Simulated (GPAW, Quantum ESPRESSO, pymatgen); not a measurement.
# How much do settings move the PBEsol cell of HfV2?

The experiment: a structure determination of HfV2 (Journal of the Less-Common Metals 15 13 1968; from the Crystallography Open Database) gives coordinates of symmetry Fd-3m and, in the standard setting, a = 7.3980 Å; the temperature isn't stated. Of 2 other database entries left by a screen for date, conditions and known doubts (one for each paper, copies merged, outliers from papers on other subjects dropped), 2 agree within 0.3 % on the edges; their volumes differ by -0.5 to +0.6 %. The runs start from another database entry of the same phase, one of these (a = 7.3870 Å). The calculations give a static lattice, without the thermal and zero-point expansion that the measured cell holds, so a cell somewhat smaller than measured can be the better one. Before PBEsol is judged against this, how far do numerical settings move its result?

Program: Quantum ESPRESSO 7.5. Level of theory: plane-wave DFT, scalar-relativistic, without spin-orbit coupling; levels PBEsol, program as each step says. Results are calculated unless marked as measured.

**1. Set-up**

Symmetry: Fd-3m, No. 227, cubic system. The conventional cell has a = 7.387 Å, b = 7.387 Å, c = 7.387 Å, α = 90.00°, β = 90.00°, γ = 90.00°. Nearest to Hf lie 12 V at 3.06 Å and 4 Hf at 3.20 Å. V has 6 V at 2.61 Å and 6 Hf at 3.06 Å nearest. Farther neighbours are not listed.

**2. PBEsol, the base run (Quantum ESPRESSO, GBRV 1.5 ultrasoft)**

PBEsol is the base level; it sets the cell against which the other runs are read. The cutoff is 544 eV.

Input file pw.in:

```
&control
  calculation = 'vc-relax'
  pseudo_dir = './'
  outdir = './tmp'
  disk_io = 'none'
  tstress = .true.
  tprnfor = .true.
  forc_conv_thr = 3.89e-04
  etot_conv_thr = 1.0e-4
  nstep = 60
/
&system
  ibrav = 0
  nat = 6
  ntyp = 2
  ecutwfc = 40
  ecutrho = 240
  occupations = 'smearing'
  smearing = 'fd'
  degauss = 0.00367
  nspin = 2
  starting_magnetization(2) = 0.40
/
&electrons
  conv_thr = 3.0e-08
  mixing_beta = 0.4
  electron_maxstep = 120
/
&ions
/
&cell
  press_conv_thr = 0.15
/
ATOMIC_SPECIES
  Hf 178.490 hf_pbesol_v1.uspp.F.UPF
  V 50.941 v_pbesol_v1.4.uspp.F.UPF
CELL_PARAMETERS angstrom
  0.00000000 3.69350000 3.69350000
  3.69350000 0.00000000 3.69350000
  3.69350000 3.69350000 0.00000000
ATOMIC_POSITIONS crystal
  Hf 0.00000000 0.00000000 0.00000000
  Hf 0.25000000 0.25000000 0.25000000
  V 0.62500000 0.62500000 0.62500000
  V 0.12500000 0.62500000 0.62500000
  V 0.62500000 0.62500000 0.12500000
  V 0.62500000 0.12500000 0.62500000
K_POINTS automatic
  8 8 8 0 0 0
```

On the command line:

```sh
$ OMP_NUM_THREADS=1 mpirun -n 8 pw.x -nk 8 -in pw.in > pw.x.log
```

Log:

```text
Program PWSCF v.7.5 starts

     This program is part of the open-source Quantum ESPRESSO suite
     for quantum simulation of materials; please cite
         "P. Giannozzi et al., J. Phys.:Condens. Matter 21 395502 (2009);
         "P. Giannozzi et al., J. Phys.:Condens. Matter 29 465901 (2017);
         "P. Giannozzi et al., J. Chem. Phys. 152 154105 (2020);
          URL
     in publications or presentations arising from this work. More details at

     Parallel version (MPI & OpenMP), running on       8 processor cores
     Number of MPI processes:                 8
     Threads/MPI process:                     1

     MPI processes distributed on     1 nodes
     196867 MiB available memory on the printing compute node when the environment starts

     Current dimensions of program PWSCF are:
     Max number of different atomic species (ntypx) = 10
     Max number of k-points (npk) =  40000
     Max angular momentum in pseudopotentials (lmaxx) =  4
     Message from routine setup:
     using ibrav=0 with symmetry is DISCOURAGED, use correct ibrav instead

     K-points division:     npool     =       8
     Subspace diagonalization in iterative solution of the eigenvalue problem:
     a serial algorithm will be used

     G-vector sticks info
     --------------------
     sticks:   dense  smooth     PW     G-vecs:    dense   smooth      PW
     Sum        1627    1069    313                42735    23289    3719

     Using Slab Decomposition

     bravais-lattice index     =            0
     lattice parameter (alat)  =       9.8708  a.u.
     unit-cell volume          =     680.0501 (a.u.)^3
     number of atoms/cell      =            6
     number of atomic types    =            2
     number of electrons       =        76.00
     number of Kohn-Sham states=           46
     kinetic-energy cutoff     =      40.0000  Ry
     charge density cutoff     =     240.0000  Ry
     scf convergence threshold =      3.0E-08
     mixing beta               =       0.4000
     number of iterations used =            8  plain     mixing
     energy convergence thresh.=      1.0E-04
     force convergence thresh. =      3.9E-04
     press convergence thresh. =      1.5E-01
     Exchange-correlation= SLA  PW   PSX  PSC
                           (   1   4  10   8   0   0   0)
     nstep                     =           60

     celldm(1)=   9.870791  celldm(2)=   0.000000  celldm(3)=   0.000000
     celldm(4)=   0.000000  celldm(5)=   0.000000  celldm(6)=   0.000000

     crystal axes: (cart. coord. in units of alat)
               a(1) = (   0.000000   0.707107   0.707107 )
               a(2) = (   0.707107   0.000000   0.707107 )
               a(3) = (   0.707107   0.707107   0.000000 )

     reciprocal axes: (cart. coord. in units 2 pi/alat)
               b(1) = ( -0.707107  0.707107  0.707107 )
               b(2) = (  0.707107 -0.707107  0.707107 )
               b(3) = (  0.707107  0.707107 -0.707107 )

     PseudoPot. # 1 for Hf read from file:
     ./hf_pbesol_v1.uspp.F.UPF
     Pseudo is Ultrasoft + core correction, Zval = 12.0
     Generated by new atomic code, or converted to UPF format
     Using radial grid of  921 points,  8 beta functions with:
                l(1) =   0
                l(2) =   0
                l(3) =   0
                l(4) =   1
                l(5) =   1
                l(6) =   2
                l(7) =   2
                l(8) =   3
     Q(r) pseudized with  6 coefficients,  rinner =    1.200   1.200   1.200
                                                       1.200   1.200   1.200
                                                       1.200

     PseudoPot. # 2 for V  read from file:
     ./v_pbesol_v1.4.uspp.F.UPF
     Pseudo is Ultrasoft + core correction, Zval = 13.0
     Generated by new atomic code, or converted to UPF format
     Using radial grid of  853 points,  6 beta functions with:
                l(1) =   0
                l(2) =   0
[...]
Q(r) pseudized with  8 coefficients,  rinner =    1.100   1.100   1.100
                                                       1.100   1.100

     atomic species   valence    mass     pseudopotential
     Hf               12.00   178.49000     Hf( 1.00)
     V                13.00    50.94100     V ( 1.00)

     Starting magnetic structure
     atomic species   magnetization
     Hf              0.000
     V               0.400

     48 Sym. Ops., with inversion, found (24 have fractional translation)

   Cartesian axes

     site n.     atom                  positions (alat units)
         1        Hf     tau(   1) = (   0.0000000   0.0000000   0.0000000  )
         2        Hf     tau(   2) = (   0.3535534   0.3535534   0.3535534  )
         3        V      tau(   3) = (   0.8838835   0.8838835   0.8838835  )
         4        V      tau(   4) = (   0.8838835   0.5303301   0.5303301  )
         5        V      tau(   5) = (   0.5303301   0.5303301   0.8838835  )
         6        V      tau(   6) = (   0.5303301   0.8838835   0.5303301  )

     number of k points=    29  Fermi-Dirac smearing, width (Ry)=  0.0037
     [... k-point list left out ...]

     Dense  grid:    42735 G-vectors     FFT dimensions: (  60,  60,  60)

[...]
Hf              0.000
     V               0.000

     48 Sym. Ops., with inversion, found (24 have fractional translation)

   Cartesian axes

     site n.     atom                  positions (alat units)
         1        Hf     tau(   1) = (   0.0000000   0.0000000   0.0000000  )
         2        Hf     tau(   2) = (   0.3454376   0.3454376   0.3454376  )
         3        V      tau(   3) = (   0.8635939   0.8635939   0.8635939  )
         4        V      tau(   4) = (   0.8635939   0.5181563   0.5181563  )
         5        V      tau(   5) = (   0.5181563   0.5181563   0.8635939  )
         6        V      tau(   6) = (   0.5181563   0.8635939   0.5181563  )

     number of k points=    29  Fermi-Dirac smearing, width (Ry)=  0.0037
     [... k-point list left out ...]

     Dense  grid:    39693 G-vectors     FFT dimensions: (  48,  48,  48)

     Smooth grid:    21595 G-vectors     FFT dimensions: (  40,  40,  40)

     Estimated max dynamical RAM per process >     107.65 MB

     Estimated total dynamical RAM >     725.51 MB

     Check: negative core charge=   -0.000014
     Generating pointlists ...

     Initial potential from superposition of free atoms

     starting charge      71.9954, renormalised to      76.0000

[...]
Starting wfcs are   66 randomized atomic wfcs

[...]
per-process dynamical memory:    80.6 Mb

     Self-consistent Calculation

[...]
c_bands:  1 eigenvalues not converged
     c_bands:  1 eigenvalues not converged
     c_bands:  1 eigenvalues not converged
     c_bands:  1 eigenvalues not converged
[...]
total energy              =    -896.98601907 Ry
[...]
iteration # 20     ecut=    40.00 Ry     beta= 0.40
     Davidson diagonalization with overlap
     ethr =  5.36E-10,  avg # of iterations =  4.4

[...]
total cpu time spent up to now is      214.9 secs

     total energy              =    -896.98601914 Ry
     estimated scf accuracy    <          5.4E-10 Ry

     total magnetization       =     0.00 Bohr mag/cell
     absolute magnetization    =     0.00 Bohr mag/cell

     iteration # 21     ecut=    40.00 Ry     beta= 0.40
     Davidson diagonalization with overlap
     c_bands:  2 eigenvalues not converged
     ethr =  7.10E-13,  avg # of iterations =  8.4

[...]
total cpu time spent up to now is      218.0 secs

     total energy              =    -896.98601915 Ry
     estimated scf accuracy    <          3.3E-10 Ry

     total magnetization       =     0.00 Bohr mag/cell
     absolute magnetization    =     0.00 Bohr mag/cell

     iteration # 22     ecut=    40.00 Ry     beta= 0.40
     Davidson diagonalization with overlap
     ethr =  4.33E-13,  avg # of iterations =  6.7

     negative rho (up, down):  1.154E-01 1.154E-01

     total cpu time spent up to now is      221.0 secs

     total energy              =    -896.98601915 Ry
     estimated scf accuracy    <       0.00000001 Ry

     total magnetization       =     0.00 Bohr mag/cell
     absolute magnetization    =     0.00 Bohr mag/cell

     iteration # 23     ecut=    40.00 Ry     beta= 0.40
     Davidson diagonalization with overlap
     ethr =  4.33E-13,  avg # of iterations =  3.4

     negative rho (up, down):  1.154E-01 1.154E-01

     total cpu time spent up to now is      223.1 secs

     total energy              =    -896.98601915 Ry
     estimated scf accuracy    <          5.8E-09 Ry

     total magnetization       =     0.00 Bohr mag/cell
     absolute magnetization    =     0.00 Bohr mag/cell

     iteration # 24     ecut=    40.00 Ry     beta= 0.40
     Davidson diagonalization with overlap
     ethr =  4.33E-13,  avg # of iterations =  4.9

     negative rho (up, down):  1.154E-01 1.154E-01

     Magnetic moment per site  (integrated on atomic sphere of radius R)
[...]
atom   2 (R=0.238)  charge= 10.0234  magn= -0.0000
     atom   3 (R=0.203)  charge= 11.2867  magn=  0.0000
     atom   4 (R=0.203)  charge= 11.2867  magn=  0.0000
     atom   5 (R=0.203)  charge= 11.2867  magn=  0.0000
     atom   6 (R=0.203)  charge= 11.2867  magn=  0.0000

     total cpu time spent up to now is      225.7 secs

     End of self-consistent calculation
     [... eigenvalues left out ...]
     the Fermi energy is    16.1040 ev

!    total energy              =    -896.98601915 Ry
     estimated scf accuracy    <          1.6E-10 Ry
     smearing contrib. (-TS)   =      -0.00781805 Ry
     internal energy E=F+TS    =    -896.97820110 Ry

     The total energy is F=E-TS. E is the sum of the following terms:
     one-electron contribution =    -246.34525681 Ry
     hartree contribution      =     158.16705790 Ry
     xc contribution           =    -228.58997875 Ry
     ewald contribution        =    -580.21002344 Ry

     total magnetization       =     0.00 Bohr mag/cell
     absolute magnetization    =     0.00 Bohr mag/cell

     convergence has been achieved in  24 iterations

     negative rho (up, down):  1.154E-01 1.154E-01

     Forces acting on atoms (cartesian axes, Ry/au):

[...]
atom    2 type  1   force =     0.00000000   -0.00000000    0.00000000
     atom    3 type  2   force =     0.00000000   -0.00000000    0.00000000
     atom    4 type  2   force =    -0.00000000   -0.00000000   -0.00000000
     atom    5 type  2   force =    -0.00000000    0.00000000   -0.00000000
     atom    6 type  2   force =    -0.00000000   -0.00000000    0.00000000

     Total force =     0.000000     Total SCF correction =     0.000000

     Computing stress (Cartesian axis) and pressure

     negative rho (up, down):  1.154E-01 1.154E-01
          total   stress  (Ry/bohr**3)                   (kbar)     P=       -0.87
  -0.00000592   0.00000000  -0.00000000           -0.87        0.00       -0.00
   0.00000000  -0.00000592  -0.00000000            0.00       -0.87       -0.00
  -0.00000000   0.00000000  -0.00000592           -0.00        0.00       -0.87

     Message from routine punch:
     Nothing written, as per user request (disk_io='none')

     [... timings left out ...]
=------------------------------------------------------------------------------=
   JOB DONE.
=------------------------------------------------------------------------------=
```

It took 3.8 min on 8 MPI ranks of Arm Neoverse V2, shared host; peak memory 1.3 GiB.

Step by step:

```tsv
step	energy less that of the first step (eV)	largest force (eV/Å)	volume (Å³)
1	0.0000	0.0000	100.77
2	-0.1954	0.0000	95.94
3	-0.2144	0.0000	93.81
4	-0.2146	0.0000	93.99
5	-0.2018	0.0000	93.99
```

```tsv
conventional cell, symmetrised	before	after	change
a (Å)	7.387	7.217	-2.3 %
b (Å)	7.387	7.217	-2.3 %
c (Å)	7.387	7.217	-2.3 %
volume (Å³/atom)	16.80	15.67	-6.7 %
```

The relaxed structure:

```xyz
6
Lattice="0.0000 3.6087 3.6087 3.6087 0.0000 3.6087 3.6087 3.6087 0.0000" Properties=species:S:1:pos:R:3 pbc="T T T"
Hf    0.0000    0.0000    0.0000
Hf    1.8044    1.8044    1.8044
V     4.5109    4.5109    4.5109
V     4.5109    2.7065    2.7065
V     2.7065    2.7065    4.5109
V     2.7065    4.5109    2.7065
```

Quantum ESPRESSO ends a cell relaxation with one calculation on a basis chosen anew, whose energy isn't comparable with those of the walk. The program keeps the symmetry of the start, so no distortion to lower symmetry was tested.

Conventional cell: a = 7.2174 Å (-2.44 %); volume 15.665 Å³ an atom; the starting moments died out.

PBEsol: volume error -7.1 %.

**3. PBEsol, k-mesh 4×4×4**

This run takes the base input with another k-mesh, to see whether the cell has converged in Brillouin-zone sampling.

Edit pw.in of step 2 so:

```diff
@@ -48,2 +48,2 @@
 K_POINTS automatic
-  8 8 8 0 0 0
+  4 4 4 0 0 0
```

Log:

```text
[banner, memory and clock lines left out]
Program PWSCF v.7.5 starts

          URL

     Message from routine setup:
     using ibrav=0 with symmetry is DISCOURAGED, use correct ibrav instead

     G-vector sticks info

     bravais-lattice index     =            0
     lattice parameter (alat)  =       9.8708  a.u.
     unit-cell volume          =     680.0501 (a.u.)^3
     number of atoms/cell      =            6
[...]
Computing stress (Cartesian axis) and pressure

     negative rho (up, down):  1.155E-01 1.154E-01
          total   stress  (Ry/bohr**3)                   (kbar)     P=       -0.92
[...]
-0.00000000  -0.00000624  -0.00000000           -0.00       -0.92       -0.00
  -0.00000000  -0.00000000  -0.00000624           -0.00       -0.00       -0.92

     Message from routine punch:
     Nothing written, as per user request (disk_io='none')

     [... timings left out ...]
[key lines of the parts left out:]
!    total energy              =    -896.98595302 Ry
total magnetization       =     0.46 Bohr mag/cell
the Fermi energy is    16.0937 ev
convergence has been achieved in  29 iterations
```

It took 87 s on 8 MPI ranks; peak memory 1.2 GiB.

Conventional cell: a = 7.2193 Å (-2.42 %); volume 15.677 Å³ an atom; total moment 0.46 μB a primitive cell.

PBEsol, k-mesh 4×4×4: volume error -7.1 %, against -7.1 % for PBEsol; the edges move by 0.03 % at most. The moment changes too, from 0.00 to 0.46 μB, and moment and volume are coupled.

(Continued in part 2 of 2.)

[Logs are printed without paths, hosts, clocks, repeated set-up lines and the standing remarks that a program may print on its own settings, such as how far it seeks lower states.]

[Hosts, paths, dates, database ids (printed as entryN), source tags and the programs' standing remarks are cut or masked in the printed files.]

[Quantum ESPRESSO's closing line is left out.]
